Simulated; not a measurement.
## Cost against accuracy in the optics of CaVBr2O (model structure)

Settings are changed, step by step, from a base run on CaVBr2O (model structure). The structure is a model built here, which may or may not match a known phase.

Program: an electronic-structure code. Level of theory: DFT, PBE, plane-wave PAW, default files, scalar-relativistic, independent-particle optical response without local fields. Results are calculated unless marked as measured.

Most raw output is cut from this account.

In doubt: too few empty bands were carried (step 8), so the values of those runs are not to be relied on.

## 1. The structure

The cell holds 5 atoms: 2 Br, 1 V, 1 Ca and 1 O. Its edges and angles: a = 4.573 Å, b = 4.188 Å, c = 31.494 Å, α = 90.0°, β = 90.0°, γ = 90.0°. All Mg replaced by Ca in a single layer of MgVBr2O. Vacuum lies along c. The height across the vacuum is the one that the program set for its solve, not the one typed.

## 2. Relaxation

The structure was built or cut out here, so it is relaxed before any spectrum is computed.

This step: DFT, PBE, plane-wave PAW, default files, scalar-relativistic, relaxation.

The input, input.yaml:

```yaml
crystal:
  lattice:
    - [4.57256273, 0.0, 0.0]
    - [0.00030867, 4.1878655, 0.0]
    - [0.0, 0.0, 19.65531238]
  atoms:
    - { symbol: Br, position: [0.0, 0.0, 0.40213292] }
    - { symbol: Br, position: [2.213e-05, 0.00023353, 0.59786708] }
    - { symbol: V, position: [1.107e-05, 0.50011676, 0.5], spin: 2.0 }
    - { symbol: Ca, position: [0.50001107, 0.00011676, 0.5] }
    - { symbol: O, position: [0.50001107, 0.50011676, 0.5] }
  periodic: [true, true, false]
magnetization:
  spin_polarized: true
kpoints:
  mp_grid: { grid: [6, 7, 1] }
scf:
  occupations: { method: fermi_dirac, width: 0.05 }
hamiltonian:
  xc: pbe
  pseudopotentials: { kind: paw }
output:
  forces: true
  stress: true
relax:
  f_tol: 0.02
  max_steps: 50
  cell: {}
```

Launch:

```
$ dft run input.yaml --threads 4 --pin off --max-ram 8192MiB --backend cpu --events-out ev --progress --plain --runs-dir out
```

Elapsed: 5 min, on 4 threads of Arm Neoverse V2, shared host; peak memory 1.3 GiB; 19 min of CPU time.

With the open boundary the program solves in a cell lengthened to 31.5 Å along the normal; volumes below are of that cell.

Relaxation path (22 of 28):

```tsv
step	energy less that of the first step (eV)	largest force component (eV/Å)	volume (Å³)
1	0.0000	0.7062	603.10
2	-0.1608	0.4414	612.60
4	-0.2307	0.0242	607.77
5	-0.2457	0.0050	603.44
6	-0.2521	0.0178	598.66
7	-0.2525	0.0092	600.10
9	-0.2577	0.0146	597.52
10	-0.2588	0.0617	594.34
11	-0.2594	0.0113	595.16
13	-0.2595	0.0048	595.01
14	-0.2596	0.0115	595.00
15	-0.2600	0.0279	594.96
16	-0.2730	0.1499	593.99
18	-0.5232	0.2856	588.72
19	-0.6185	0.0665	588.99
20	-0.6361	0.0336	600.24
22	-0.6368	0.0018	600.06
23*	-0.6825	0.0014	600.06
24	-0.6904	0.0047	606.90
25	-0.6917	0.0017	611.11
27	-0.6936	0.0002	612.01
28*	-0.6937	0.0002	612.01
```

Relaxation steps marked * repeat the geometry before them on a plane-wave basis chosen anew for their cell, so energy and pressure can jump there. Other such steps can lie between the rows shown.

Forces are held to the 2 operations that the run works with; a distortion that breaks them can't arise in this run.

```tsv
cell as run	before	after	change
a (Å)	4.573	3.896	-14.8 %
b (Å)	4.188	4.988	+19.1 %
```

The atoms that moved most (Å, along periodic axes as changes of fractional coordinates times the final cell, across vacuum about the mean position):

```tsv
atom	dx	dy	dz	length
Br2	0.000	-0.734	0.039	0.735
Br1	0.000	0.734	-0.039	0.735
```

The relaxed structure:

```xyz
5
Lattice="3.8959 -0.0001 0.0000 0.0002 4.9879 0.0000 0.0000 0.0000 31.4944" Properties=species:S:1:pos:R:3
Br    0.0001    0.7340    7.8646
Br    0.0000   -0.7329   11.7907
V     0.0001    2.4945    9.8277
Ca    1.9480    0.0005    9.8277
O     1.9481    2.4945    9.8277
```

The relaxation ends with a largest force component of 1.6e-4 eV/Å.

## 3. Spectrum

The spectrum is a sum over vertical transitions between filled and empty bands at the fixed density, so many empty bands are needed.

This step: DFT, PBE, plane-wave PAW, default files, scalar-relativistic, independent-particle optical response without local fields.

The input, input.yaml:

```yaml
crystal:
  lattice:
    - [3.8959462195, -0.000119987, 0.0]
    - [0.0001531029, 4.9878573578, 0.0]
    - [0.0, 0.0, 18.93]
  atoms:
    - { symbol: Br, position: [1.1053e-05, 0.1471604067, 0.3963003746] }
    - { symbol: Br, position: [1.1083e-05, -0.1469268827, 0.6036996254] }
    - { symbol: V, position: [1.1068e-05, 0.500116762, 0.5], spin: 2.0 }
    - { symbol: Ca, position: [0.500011068, 0.000116762, 0.5] }
    - { symbol: O, position: [0.500011068, 0.500116762, 0.5] }
magnetization:
  spin_polarized: true
kpoints:
  mp_grid: { grid: [9, 7, 1] }
scf:
  occupations: { method: fermi_dirac, width: 0.1 }
hamiltonian:
  xc: pbe
  pseudopotentials: { kind: paw }
output:
  optics:
    e_range: [0, 12]
    de: 0.05
    sigma: 0.1
    drude_damping: 0.05
    nscf_kmesh: { grid: [12, 10, 1] }
    bands: { spectra_wanted_up_to: 12 }
```

Wall time 2.3 min (4 threads); peak memory 3 GiB; 8.9 min of CPU time.

This step gave:

```
magnetization                                       : 2.999 μB
absolute magnetization                              : 3.267 μB
site moments                                        : 0.01089, 0.01089, 1.874, 0.04672, -0.09321 μB
strongest absorbance peak                           : 9.216 eV
peak absorbance                                     : 11.93 %
bands summed                                        : 96
spectra valid up to                                 : 18.92 eV
program's estimate of the k-sum error in Im epsilon : 0.25 %
electrons in the f-sum                              : 29.15
```

The absorbance of the free sheet has structure finer than the step of the table below, so its rows give means over 0.5 eV, whole bins alone (the curve runs from 0.3 to 12 eV). Peaks (eV: height): E ∥ x 4.65: 6.23, 5.65: 7.15, 8.15: 10.7, 9.20: 11.9, 9.70: 11.9; E ∥ y 3.20: 3.88, 4.05: 3.98, 5.90: 7.75, 6.95: 9.26, 8.85: 10.6, 11.50: 9.66.

Absorbance of the free sheet against photon energy; means over each step:

```tsv
photon energy (eV)	E ∥ x (%)	E ∥ y (%)
1.0	0.209	0.284
1.5	0.125	0.470
2.0	0.161	1.35
2.5	0.352	1.87
3.0	0.571	3.49
3.5	0.706	2.09
4.0	1.73	3.45
4.5	3.92	3.24
5.0	3.59	4.58
5.5	5.33	6.42
6.0	4.93	6.65
6.5	6.46	6.12
7.0	8.78	8.32
7.5	9.57	7.05
8.0	10.0	6.50
8.5	9.64	7.74
9.0	10.9	9.39
9.5	10.7	6.97
10.0	10.3	5.25
10.5	7.57	5.95
11.0	7.60	6.14
11.5	6.47	8.88
```

## 4. Sum at the mesh points, 12×10×1

How good is the plain sum over mesh points?

input.yaml: that of step 3 with these lines changed.

```diff
@@ -27,2 +27,3 @@
     nscf_kmesh: { grid: [12, 10, 1] }
+    kdotp_interpolation: "off"
     bands: { spectra_wanted_up_to: 12 }
```

It took 80 s on 4 threads; peak memory 2.8 GiB; 5.2 min of CPU time.

Read-outs, printed or worked out from the files:

| Quantity | Value |
| --- | --- |
| spectra valid up to | 19.12 eV |
| electrons in the f-sum | 29.03 |

The sum runs over mesh points 0.13 Å⁻¹ apart with no interpolation, so peaks are partly noise of the mesh, and the Drude plasma energy, a sum over the Fermi surface, isn't converged.

The absorbance of the free sheet, E ∥ x has structure finer than the step of the table below, so its rows give means over 0.5 eV, whole bins alone (the curve runs from 0.3 to 12 eV). Peaks (eV: height): base run 4.65: 6.23, 5.65: 7.15, 8.15: 10.7, 9.20: 11.9, 9.70: 11.9; sum at the mesh points, 12×10×1 4.60: 5.85, 5.75: 8.17, 7.50: 11.4, 8.25: 11.6, 9.25: 11.9, 9.70: 13.2.

The runs together, line E ∥ x. Absorbance of the free sheet, E ∥ x against photon energy; means over each step:

```tsv
photon energy (eV)	base run (%)	sum at the mesh points, 12×10×1 (%)
1.0	0.209	0.187
1.5	0.125	0.115
2.0	0.161	0.151
2.5	0.352	0.354
3.0	0.571	0.476
3.5	0.706	0.774
4.0	1.73	1.73
4.5	3.92	3.86
5.0	3.59	3.70
5.5	5.33	5.17
6.0	4.93	5.09
6.5	6.46	6.38
7.0	8.78	8.66
7.5	9.57	9.75
8.0	10.0	9.82
8.5	9.64	9.62
9.0	10.9	11.0
9.5	10.7	10.8
10.0	10.3	10.1
10.5	7.57	7.94
11.0	7.60	7.23
11.5	6.47	6.60
```

## 5. Biaxial strain, x +6.0 %, y +6.0 %

How does the response follow a deformation of the cell?

input.yaml: that of step 4 with these lines changed.

```diff
@@ -2,4 +2,4 @@
   lattice:
-    - [3.8959462195, -0.000119987, 0.0]
-    - [0.0001531029, 4.9878573578, 0.0]
+    - [4.1297029926, -0.0001271862, 0.0]
+    - [0.000162289, 5.2871287993, 0.0]
     - [0.0, 0.0, 18.93]
@@ -27,3 +27,2 @@
     nscf_kmesh: { grid: [12, 10, 1] }
-    kdotp_interpolation: "off"
     bands: { spectra_wanted_up_to: 12 }
```

Run time: 2.9 min. Hardware: 4 threads; peak memory 3.3 GiB.

Read-outs, printed or worked out from the files:

```
magnetization                                       : 3.000 μB
absolute magnetization                              : 3.330 μB
site moments                                        : 0.003460, 0.003460, 2.038, 0.03535, -0.1177 μB
strongest absorbance peak                           : 7.548 eV
peak absorbance                                     : 11.25 %
bands summed                                        : 102
spectra valid up to                                 : 18.92 eV
program's estimate of the k-sum error in Im epsilon : 0.03 %
electrons in the f-sum                              : 28.95
```

The atoms keep their fractional positions in the strained cell; they aren't relaxed.

The absorbance of the free sheet, E ∥ x has structure finer than the step of the table below, so its rows give means over 0.25 eV, whole bins alone (the curve runs from 0.3 to 12 eV). Peaks (eV: height): base run 4.650: 6.23, 5.650: 7.15, 8.150: 10.7, 9.200: 11.9, 9.700: 11.9; biaxial strain, x +6.0 %, y +6.0 % 4.350: 5.53, 4.950: 5.46, 7.550: 11.2, 9.100: 9.47, 10.100: 7.45.

The runs together, line E ∥ x. The absorbance of the free sheet, E ∥ x by photon energy; means over each step:

```tsv
photon energy (eV)	base run (%)	biaxial strain, x +6.0 %, y +6.0 % (%)
0.50	0.768	0.597
0.75	0.337	0.261
1.00	0.201	0.159
1.25	0.143	0.117
1.50	0.123	0.108
1.75	0.123	0.114
2.00	0.141	0.171
2.25	0.314	0.208
2.50	0.364	0.388
2.75	0.312	0.490
3.00	0.541	0.588
3.25	0.840	0.525
3.50	0.567	0.678
3.75	1.30	1.59
4.00	1.82	2.05
4.25	1.67	4.12
4.50	4.04	4.27
4.75	5.10	3.38
5.00	3.46	5.02
5.25	3.12	4.67
5.50	5.60	4.68
5.75	6.55	4.34
6.00	4.61	4.56
6.25	4.73	7.07
6.50	6.14	6.98
6.75	8.68	6.71
7.00	8.66	8.67
7.25	9.15	10.5
7.50	9.80	10.9
7.75	9.17	9.37
8.00	10.2	9.29
8.25	10.2	9.28
8.50	9.46	9.05
8.75	9.95	7.21
9.00	10.9	8.41
9.25	11.3	8.14
9.50	10.0	7.05
9.75	11.3	5.63
10.00	10.5	6.60
10.25	8.43	7.08
10.50	7.39	7.07
10.75	8.09	6.40
11.00	7.63	6.27
11.25	6.67	6.11
11.50	6.32	6.63
11.75	7.15	7.60
```

The strongest peak, at 9.22 eV before, now lies at 7.55 eV, at 1.3 times the base run's time.

## 6. Line width, 0.2 eV

The broadening is typed; it stands in for lifetimes and for the finite mesh, and it sets peak heights.

input.yaml: that of step 5 with these lines changed.

```diff
@@ -2,4 +2,4 @@
   lattice:
-    - [4.1297029926, -0.0001271862, 0.0]
-    - [0.000162289, 5.2871287993, 0.0]
+    - [3.8959462195, -0.000119987, 0.0]
+    - [0.0001531029, 4.9878573578, 0.0]
     - [0.0, 0.0, 18.93]
@@ -24,3 +24,3 @@
     de: 0.05
-    sigma: 0.1
+    sigma: 0.2
     drude_damping: 0.05
```

It took 2.3 min on 4 threads; peak memory 3 GiB.

Numbers from this step:

```
magnetization                                       : 2.999 μB
absolute magnetization                              : 3.267 μB
site moments                                        : 0.01089, 0.01089, 1.874, 0.04672, -0.09321 μB
strongest absorbance peak                           : 9.178 eV
peak absorbance                                     : 11.20 %
bands summed                                        : 98
spectra valid up to                                 : 18.90 eV
program's estimate of the k-sum error in Im epsilon : 0.11 %
electrons in the f-sum                              : 29.26
```

The absorbance of the free sheet, E ∥ x has structure finer than the step of the table below, so its rows give means over 0.25 eV, whole bins alone (the curve runs from 0.3 to 12 eV). Peaks (eV: height): base run 4.650: 6.23, 5.650: 7.15, 8.150: 10.7, 9.200: 11.9, 9.700: 11.9; line width, 0.2 eV 4.700: 5.11, 5.700: 6.49, 9.200: 11.2.

The runs together, line E ∥ x. The absorbance of the free sheet, E ∥ x by photon energy; means over each step:

```tsv
photon energy (eV)	base run (%)	line width, 0.2 eV (%)
0.50	0.768	0.767
0.75	0.337	0.339
1.00	0.201	0.201
1.25	0.143	0.144
1.50	0.123	0.123
1.75	0.123	0.123
2.00	0.141	0.157
2.25	0.314	0.293
2.50	0.364	0.354
2.75	0.312	0.345
3.00	0.541	0.553
3.25	0.840	0.756
3.50	0.567	0.693
3.75	1.30	1.26
4.00	1.82	1.74
4.25	1.67	1.96
4.50	4.04	3.89
4.75	5.10	4.80
5.00	3.46	3.62
5.25	3.12	3.47
5.50	5.60	5.38
5.75	6.55	6.22
6.00	4.61	4.90
6.25	4.73	4.85
6.50	6.14	6.35
6.75	8.68	8.30
7.00	8.66	8.75
7.25	9.15	9.18
7.50	9.80	9.62
7.75	9.17	9.43
8.00	10.2	10.0
8.25	10.2	10.1
8.50	9.46	9.63
8.75	9.95	10.0
9.00	10.9	10.8
9.25	11.3	11.0
9.50	10.0	10.5
9.75	11.3	11.0
10.00	10.5	10.4
10.25	8.43	8.64
10.50	7.39	7.58
10.75	8.09	7.94
11.00	7.63	7.59
11.25	6.67	6.73
11.50	6.32	6.46
11.75	7.15	7.13
```

The strongest peak goes from 9.22 to 9.18 eV, at about the same cost.

## 7. Uniaxial strain, x +6.0 %

input.yaml: that of step 6 with these lines changed.

```diff
@@ -2,4 +2,4 @@
   lattice:
-    - [3.8959462195, -0.000119987, 0.0]
-    - [0.0001531029, 4.9878573578, 0.0]
+    - [4.1297029926, -0.000119987, 0.0]
+    - [0.000162289, 4.9878573578, 0.0]
     - [0.0, 0.0, 18.93]
@@ -24,3 +24,3 @@
     de: 0.05
-    sigma: 0.2
+    sigma: 0.1
     drude_damping: 0.05
```

Elapsed: 2.6 min, on 4 threads; peak memory 3.2 GiB.

This step gave:

- magnetization: 3.000 μB
- absolute magnetization: 3.302 μB
- site moments: 0.008246, 0.008246, 2.026, 0.03594, -0.1057 μB
- strongest absorbance peak: 8.620 eV
- peak absorbance: 11.32 %
- spectra valid up to: 18.82 eV
- program's estimate of the k-sum error in Im epsilon: 0.03 %
- electrons in the f-sum: 28.95

The atoms keep their fractional positions in the strained cell; they aren't relaxed.

The absorbance of the free sheet, E ∥ x has structure finer than the step of the table below, so its rows give means over 0.5 eV, whole bins alone (the curve runs from 0.3 to 12 eV). Peaks (eV: height): base run 4.65: 6.23, 5.65: 7.15, 8.15: 10.7, 9.20: 11.9, 9.70: 11.9; uniaxial strain, x +6.0 % 4.40: 5.96, 5.25: 6.77, 6.55: 8.25, 7.40: 11.1, 8.60: 11.3, 9.45: 10.3, 10.70: 7.58.

The runs together, line E ∥ x. The absorbance of the free sheet, E ∥ x by photon energy; means over each step:

```tsv
photon energy (eV)	base run (%)	uniaxial strain, x +6.0 % (%)
1.0	0.209	0.201
1.5	0.125	0.123
2.0	0.161	0.154
2.5	0.352	0.498
3.0	0.571	0.660
3.5	0.706	0.674
4.0	1.73	2.23
4.5	3.92	4.63
5.0	3.59	3.79
5.5	5.33	5.08
6.0	4.93	4.69
6.5	6.46	7.48
7.0	8.78	7.31
7.5	9.57	10.6
8.0	10.0	9.60
8.5	9.64	10.3
9.0	10.9	9.00
9.5	10.7	9.28
10.0	10.3	6.01
10.5	7.57	6.82
11.0	7.60	6.60
11.5	6.47	6.38
```

The strongest peak goes from 9.22 to 8.62 eV, at about the same cost.

## 8. Settings drawn wide

A setting or two is moved away from the usual value to see whether the spectrum cares.

input.yaml: that of step 7 with these lines changed.

```diff
@@ -2,4 +2,4 @@
   lattice:
-    - [4.1297029926, -0.000119987, 0.0]
-    - [0.000162289, 4.9878573578, 0.0]
+    - [3.8959462195, -0.000119987, 0.0]
+    - [0.0001531029, 4.9878573578, 0.0]
     - [0.0, 0.0, 18.93]
@@ -17,2 +17,3 @@
   occupations: { method: fermi_dirac, width: 0.1 }
+  n_extra_bands: 1
 hamiltonian:
```

Wall time 2.5 min (4 threads); peak memory 3.2 GiB; 9.7 min of CPU time.

Numbers from this step:

```
magnetization                                       : 2.809 μB
absolute magnetization                              : 2.991 μB
site moments                                        : 0.005817, 0.005817, 1.761, 0.04118, -0.03301 μB
strongest absorbance peak                           : 9.280 eV
peak absorbance                                     : 12.80 %
bands summed                                        : 102
spectra valid up to                                 : 19.96 eV
program's estimate of the k-sum error in Im epsilon : 0.27 %
electrons in the f-sum                              : 29.43
```

The absorbance of the free sheet, E ∥ x has structure finer than the step of the table below, so its rows give means over 0.5 eV, whole bins alone (the curve runs from 0.3 to 12 eV). Peaks (eV: height): base run 4.65: 6.23, 5.65: 7.15, 8.15: 10.7, 9.20: 11.9, 9.70: 11.9; settings drawn wide 4.00: 5.15, 5.55: 6.66, 8.25: 11.0, 9.30: 12.7, 9.75: 11.8.

The runs together, line E ∥ x. The absorbance of the free sheet, E ∥ x by photon energy; means over each step:

```tsv
photon energy (eV)	base run (%)	settings drawn wide (%)
1.0	0.209	0.205
1.5	0.125	0.126
2.0	0.161	0.205
2.5	0.352	0.391
3.0	0.571	0.628
3.5	0.706	0.697
4.0	1.73	3.89
4.5	3.92	2.65
5.0	3.59	3.89
5.5	5.33	5.60
6.0	4.93	4.78
6.5	6.46	6.24
7.0	8.78	7.91
7.5	9.57	9.36
8.0	10.0	9.87
8.5	9.64	9.77
9.0	10.9	11.0
9.5	10.7	11.1
10.0	10.3	10.4
10.5	7.57	7.63
11.0	7.60	7.55
11.5	6.47	6.41
```

The strongest peak goes from 9.22 to 9.28 eV, at about the same cost.

## 9. What came out

```yaml
strongest_absorbance_peak: 9.22 eV
peak_absorbance: 11.9 %
```

In the base run the highest peak of the absorbance, the carriers’ rise at the lowest energies apart, is 11.9 % of normally incident light, at 9.22 eV (E ∥ x, up to 12 eV). The carriers' damping of 0.05 eV is typed, not computed; it shapes the response at the lowest energies. The magnetic state comes from one start and need not be the lowest. In the base run the cell is 18.9 Å high, and the in-plane polarisability is (ε − 1) times that height over 4π; a run in another cell uses its own height. The Fermi-Dirac width of 0.1 eV acts as an electron temperature of 1200 K in the carriers' term. Besides steps told in other documents, this task had 1 run with a known fault of program or setting; those not told in a step above aren't shown.

[Logs are printed without paths, hosts, clocks, repeated set-up lines and the standing remarks that a program may print on its own settings, such as how far it seeks lower states.]

[Hosts, paths, dates, database ids (printed as entryN), source tags and the programs' standing remarks are cut or masked in the printed files.]
